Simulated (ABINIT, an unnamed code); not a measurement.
Two runs on KHF2 (I4/mcm).

```xyz
8
Lattice="-2.8350 2.8350 3.4050 2.8350 -2.8350 3.4050 2.8350 2.8350 -3.4050" Properties=species:S:1:pos:R:3 pbc="T T T"
K     0.0000    0.0000    1.7025
K     0.0000    0.0000    5.1075
H     0.0000    2.8350    0.0000
H     2.8350    0.0000    0.0000
F     0.7983    3.6333    0.0000
F     2.0367    0.7983    0.0000
F     2.0367   -0.7983    3.4050
F     0.7983    2.0367    3.4050
```

The cell and positions come from the Crystallography Open Database and are kept as given unless a step says otherwise.

The first (ABINIT, G0W0 on PBEsol, norm-conserving files, 2×2×2 mesh, 96 bands, screening to 114.3 eV, Godby-Needs plasmon pole) moved the gap on the mesh from 7.02 eV to 10.93 eV.

Question: What gap does the second give (ABINIT, G0W0 on PBEsol, norm-conserving files, 2×2×2 mesh, 96 bands, screening to 114.3 eV, Engel-Farid plasmon pole)?

10.90 eV, that is −0.03 eV from the first. These two treatments agree here; that need not hold for other pole counts or grids.

In the G0W0 run levels were corrected at 2 k points alone, so a gap called «on the mesh» is the least over those, and an edge elsewhere would be missed.

The 2×2×2 mesh is coarse for this cell, which bears on the long-range parts of exchange and screening.

Measured cost of this study's runs, whether or not they are used above (ABINIT, PBEsol, KHF2, 8 atoms, cutoff 36 Ha), all on 4 MPI ranks of Intel Xeon Platinum 8488C (Sapphire Rapids), shared host:

| run | k-mesh | bands | screening cutoff | frequencies | runs | wall time |
| --- | --- | --- | --- | --- | --- | --- |
| SCF | 6×6×6 | – | – | – | 1 | 99 s |
| states at fixed density | 2×2×2 | 221 | – | – | 1 | 86 s |
| screening | 2×2×2 | 96 | 4.2 Ha | plasmon pole | 1 | 23 s |
| G0W0 self-energy | 2×2×2 | 96 | 4.2 Ha | plasmon pole | 2 | 6.2 to 8.3 s each |

Each time is that of one step. Some steps read the files of earlier runs, which need not all be listed here.

[Paths, hosts, dates, memory and timing lines, banners, echoed tables and standing remarks are left out of the program output.]

[Logs are printed without paths, hosts, clocks, repeated set-up lines and the standing remarks that a program may print on its own settings, such as how far it seeks lower states.]

[Runs of the session that timed out or met a known fault of the program may be left out.]

[Hosts, paths, dates, database ids (printed as entryN), source tags and the programs' standing remarks are cut or masked in the printed files.]

[G0W0 gaps are taken among the corrected bands and points alone; a level outside them can change the order at an edge.]

[Where the unnamed code stands beside ABINIT at settings called matched, ABINIT's density can come from a denser mesh and the files from another edition; pairs whose starting gaps differed by over 0.03 eV were left out, so agreement reads better than it is.]
